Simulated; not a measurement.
# InSe (P-6m2): converging the G0W0 gap, part 2 of 2

Wanted: a G0W0 gap for InSe (P-6m2) that is converged in bands and cutoff, or an estimate of the limit.

G0W0 on LDA, plane waves, PAW; PAW set soft_1. Known limits of the many-body steps: not at the basis limit; no spin-orbit coupling; coarse k mesh.

So far. Step 4 (1068 empty bands, screening to 150 eV): Against the run with 6×6×2 mesh, 496 empty bands, screening to 90 eV, PAW set soft_1 files, the gap moves by +0.004 eV.

### Step 5. Changing the k mesh: 6×6×1 mesh, 496 empty bands, screening to 90 eV, PAW set soft_1 files

Only the mesh changes. It samples the long-range screening, which converges on its own terms. Bands and cutoff differ from the step before, so it is read against an earlier run that matches them.

Input file input.yaml:

```yaml
crystal:
  lattice:
    - [4.0473293151, 0.0, 0.0]
    - [-2.0236646576, 3.5050900044, 0.0]
    - [0.0, 0.0, 18.05206491]
  atoms:
    - { symbol: In, position: [0.0, 0.0, 0.57739368] }
    - { symbol: In, position: [0.0, 0.0, 0.42260632] }
    - { symbol: In, position: [0.33333333, 0.66666667, 0.92260951] }
    - { symbol: In, position: [0.33333333, 0.66666667, 0.07739049] }
    - { symbol: Se, position: [0.66666667, 0.33333333, 0.85300007] }
    - { symbol: Se, position: [0.66666667, 0.33333333, 0.14699993] }
    - { symbol: Se, position: [0.33333333, 0.66666667, 0.64701572] }
    - { symbol: Se, position: [0.33333333, 0.66666667, 0.35298428] }
kpoints:
  mp_grid: { grid: [6, 6, 1] }
hamiltonian:
  xc: lda
  pseudopotentials: { kind: paw, paw: { folder: soft_1 }, xc_functional: pbe }
scf:
  occupations: { method: fixed }
gw:
  n_empty_bands: 496
  ecut_chi: 90
  qp_bands: [v2, c2]
  qp_kpoints: band_edges
  screening: { model: contour_deformation }
```

Run with:

```sh
dft run input.yaml --threads 3 --pin off --max-ram 92160MiB --backend cuda --events-out ev --progress --plain --runs-dir out --devices 1 --max-vram 13GiB
```

Numbers of over 12 decimals in the logs are rounded to 6 here.

Output:

```text
GPUs: using 1 of 1 available (devices: 1).
[...]
GPU FFT provider: cuFFT
GPU libraries: cuBLAS 13.8.2, cuFFT 12.4.0, cuSOLVER 12.3.4
Crystal: 8 atoms, lattice volume = 256.091 Å³
Basis set: ecut = 420 eV, 4981 PW (Γ)
Bands: 70, of which v1, the nominal top of the filled ones, is band 58 counted from 1 (57 counted from 0)
Symmetry: 12 space group operations
[...]
k-points: 7 of 36 (time reversal used)
[...]
4    60      7.9512   -11.1487    -3.7015   -15.6773  0.7130     8.6231     8.7783  root ?
     6    57      3.9116   -14.8784     1.4326   -13.1480  0.7085     3.5979     3.6139  root
     6    58      3.9502   -15.0036     1.4439   -13.2651  0.7078     3.6401     3.6557  root
     6    59      7.5628    -6.8895    -3.4969   -10.6755  0.7324     7.8668     7.8520  root
     6    60      7.5744    -6.9019    -3.4895   -10.6777  0.7323     7.8751     7.8607  root
[key lines of the parts left out:]
SCF converged after 10 iterations
Free energy (F): -43365.488545 eV
Fermi energy:    5.492917 eV
```

Run time: 21 s. Hardware: 1 × NVIDIA H100 80GB HBM3 (shared by 6 runs) with 3 threads of AMD EPYC 7R13 (Zen 3), shared host; peak memory 1.8 GiB.

This step gave:

```yaml
bands_summed: 554
rpa_eps_infinity_on_this_mesh_eigenvalues: 8.436, 8.436, 16.64
plane_waves_in_the_screening_matrix: 501
g0w0_gap_on_the_mesh: 1.187 eV
k_of_the_valence_top: 0, 0, 0
k_of_the_conduction_bottom: 0, 0, 0
starting_gap_on_the_mesh: 0.4983 eV
least_direct_g0w0_gap_on_the_computed_points: 1.187 eV
```

Against the run with 6×6×2 mesh, 496 empty bands, screening to 90 eV, PAW set soft_1 files, the gap moves by −0.26 eV.

### Step 6. Changing the frequency model: 6×6×2 mesh, 496 empty bands, screening to 90 eV, plasmon pole, PAW set soft_1 files

A plasmon pole stands in for the full frequency dependence of the screening; this run shows what that costs in accuracy.

input.yaml: that of step 5 with these lines changed.

```diff
@@ -15,3 +15,3 @@
 kpoints:
-  mp_grid: { grid: [6, 6, 1] }
+  mp_grid: { grid: [6, 6, 2] }
 hamiltonian:
@@ -26,2 +26,2 @@
   qp_kpoints: band_edges
-  screening: { model: contour_deformation }
+  screening: { model: godby_needs }
```

Output:

```text
GPUs: using 1 of 1 available (devices: 1).
[...]
GPU FFT provider: cuFFT
GPU libraries: cuBLAS 13.8.2, cuFFT 12.4.0, cuSOLVER 12.3.4
Crystal: 8 atoms, lattice volume = 256.091 Å³
Basis set: ecut = 420 eV, 4981 PW (Γ)
Bands: 70, of which v1, the nominal top of the filled ones, is band 58 counted from 1 (57 counted from 0)
Symmetry: 12 space group operations
[...]
k-points: 14 of 72 (time reversal used)
[...]
1    60      6.5349   -11.0356    -2.8477   -14.4910  0.7965     7.1443     7.1426  root
[...]
13    57      3.9136   -14.8631     1.2838   -13.1578  0.7879     3.4910     3.4921  root
    13    58      4.0154   -15.5454     1.4572   -13.6811  0.7842     3.6072     3.6084  root
    13    59      7.5157    -7.0649    -3.4356   -10.8689  0.8059     7.8851     7.8842  root
    13    60      7.5867    -6.9941    -3.4373   -10.7735  0.8050     7.9296     7.9288  root
[key lines of the parts left out:]
SCF converged after 10 iterations
Free energy (F): -43365.497214 eV
Fermi energy:    5.491006 eV
```

It took 95 s on 1 × NVIDIA H100 80GB HBM3 (shared by 6 runs) with 3 threads; peak memory 3.7 GiB; 3.1 min of CPU time.

This step gave:

```
bands summed                                 : 554
plasmon-pole fit frequency                   : 24.99 eV
RPA ε∞ on this mesh (eigenvalues)            : 8.124, 8.124, 10.80
plane waves in the screening matrix          : 501
G0W0 gap on the mesh                         : 1.413 eV
k of the valence top                         : 0, 0, 0
k of the conduction bottom                   : 0, 0, 0
starting gap on the mesh                     : 0.4998 eV
least direct G0W0 gap on the computed points : 1.413 eV
```

Against the run with 6×6×2 mesh, 496 empty bands, screening to 90 eV, PAW set soft_1 files, the gap moves by −0.04 eV.

### Step 7. Changing the files: 6×6×2 mesh, 496 empty bands, screening to 90 eV, hard PAW files

Other atomic data (hard PAW) test the pseudisation: the cutoff goes from 420 to 710 eV and the valence electrons from 116 to 148, which opens shells that were frozen.

This step: G0W0 on LDA, plane waves, PAW.

input.yaml: that of step 6 with these lines changed.

```diff
@@ -18,3 +18,3 @@
   xc: lda
-  pseudopotentials: { kind: paw, paw: { folder: soft_1 }, xc_functional: pbe }
+  pseudopotentials: { kind: paw, source: dft }
 scf:
@@ -26,2 +26,2 @@
   qp_kpoints: band_edges
-  screening: { model: godby_needs }
+  screening: { model: contour_deformation }
```

Output:

```text
GPUs: using 1 of 1 available (devices: 1).
[...]
GPU FFT provider: cuFFT
GPU libraries: cuBLAS 13.8.2, cuFFT 12.4.0, cuSOLVER 12.3.4
Crystal: 8 atoms, lattice volume = 256.091 Å³
Basis set: ecut = 710 eV, 11017 PW (Γ)
Bands: 89, of which v1, the nominal top of the filled ones, is band 74 counted from 1 (73 counted from 0)
Symmetry: 12 space group operations
[...]
k-points: 14 of 72 (time reversal used)
[...]
7    76      8.2835    -8.8020    -3.3119   -12.7516  0.7657     8.8169     8.9211  root ?
[...]
13    73      5.1401   -14.8740     1.3571   -13.1677  0.7386     4.7768     4.7910  root
    13    74      5.2420   -15.5521     1.5192   -13.6875  0.7328     4.8832     4.8967  root
    13    75      8.7427    -7.0701    -3.4375   -10.8761  0.7668     9.1282     9.1112  root
    13    76      8.8137    -6.9991    -3.4308   -10.7805  0.7649     9.1783     9.1642  root
[key lines of the parts left out:]
SCF converged after 10 iterations
Free energy (F): -56842.540891 eV
Fermi energy:    6.717596 eV
```

Wall time 2.3 min (1 × NVIDIA H100 80GB HBM3 (shared by 6 runs) with 3 threads); peak memory 3.6 GiB.

Numbers from this step:

- bands summed: 570
- RPA ε∞ on this mesh (eigenvalues): 8.128, 8.128, 10.77
- plane waves in the screening matrix: 501
- G0W0 gap on the mesh: 1.440 eV
- k of the valence top: 0, 0, 0
- k of the conduction bottom: 0, 0, 0
- starting gap on the mesh: 0.5007 eV
- least direct G0W0 gap on the computed points: 1.440 eV

Against the run with 6×6×2 mesh, 496 empty bands, screening to 90 eV, PAW set soft_1 files, the gap moves by −0.009 eV.

### Step 8. The runs together

Times are wall times on 1 × NVIDIA H100 80GB HBM3 (shared by 6 runs) with 3 threads of AMD EPYC 7R13 (Zen 3), shared host, good to a factor of about two.

```csv
mesh,files,frequency,bands summed,cutoff (eV),start (eV),G0W0 (eV),time,host memory (GiB)
6×6×2,PAW set soft_1,contour deformation,233,45,0.500,1.307,26 s,1.5
6×6×2,PAW set soft_1,contour deformation,554,90,0.500,1.449,76 s,2.6
6×6×2,PAW set soft_1,contour deformation,1126,150,0.500,1.454,5.3 min,5.8
6×6×1,PAW set soft_1,contour deformation,554,90,0.498,1.187,21 s,1.8
6×6×2,PAW set soft_1,plasmon pole,554,90,0.500,1.413,95 s,3.7
6×6×2,hard PAW,contour deformation,570,90,0.501,1.440,2.3 min,3.6
```

The parts of the quasiparticle energy at the two band edges (eV; QP = start + Σx + Σc − Vxc):

```csv
run,edge,start,Σx,Σc,Vxc,Z,QP
233 bands,valence top,5.49,-16.27,1.45,-14.91,0.75,5.59
233 bands,conduction bottom,5.99,-10.01,-2.66,-13.58,0.77,6.90
554 bands,valence top,5.49,-16.27,1.09,-14.91,0.74,5.23
554 bands,conduction bottom,5.99,-10.01,-2.89,-13.58,0.77,6.67
1126 bands,valence top,5.49,-16.27,0.78,-14.91,0.74,4.92
1126 bands,conduction bottom,5.99,-10.01,-3.19,-13.58,0.77,6.37
```

### Step 9. What came out

| Property | Result |
| --- | --- |
| 233 bands, 45 eV | 1.307 eV |
| 554 bands, 90 eV | 1.449 eV |
| 1126 bands, 150 eV | 1.454 eV |
| mesh and start | 6×6×2, LDA |

From 233 to 1126 bands the gap moves by +0.15 eV while the time grows 12-fold. Σc changes by −0.67 eV at the valence top and −0.53 eV at the conduction bottom, so the levels themselves move more than the gap between them. On the 6×6×1 mesh in place of 6×6×2 the gap differs by −0.26 eV, of which −0.001 eV is already in the start. The plasmon-pole model gives −0.04 eV against contour deformation, 4 % of the correction, and saved no time in this program. Hard PAW files move the gap by −0.01 eV at equal bands and cutoff, +0.001 eV of it in the start. The many-body steps are scalar-relativistic: spin-orbit coupling is not in them. The program marks a band-edge row as in doubt, so the gap is less sure than its digits.

[Paths, hosts, dates, memory and timing lines, banners, echoed tables and standing remarks are left out of the program output.]

[Logs are printed without paths, hosts, clocks, repeated set-up lines and the standing remarks that a program may print on its own settings, such as how far it seeks lower states.]

[Runs of the session that timed out or met a known fault of the program may be left out.]

[Cells called generated may have been cut or substituted from an entry of the Crystallography Open Database or the Materials Project.]

[Hosts, paths, dates, database ids (printed as entryN), source tags and the programs' standing remarks are cut or masked in the printed files.]
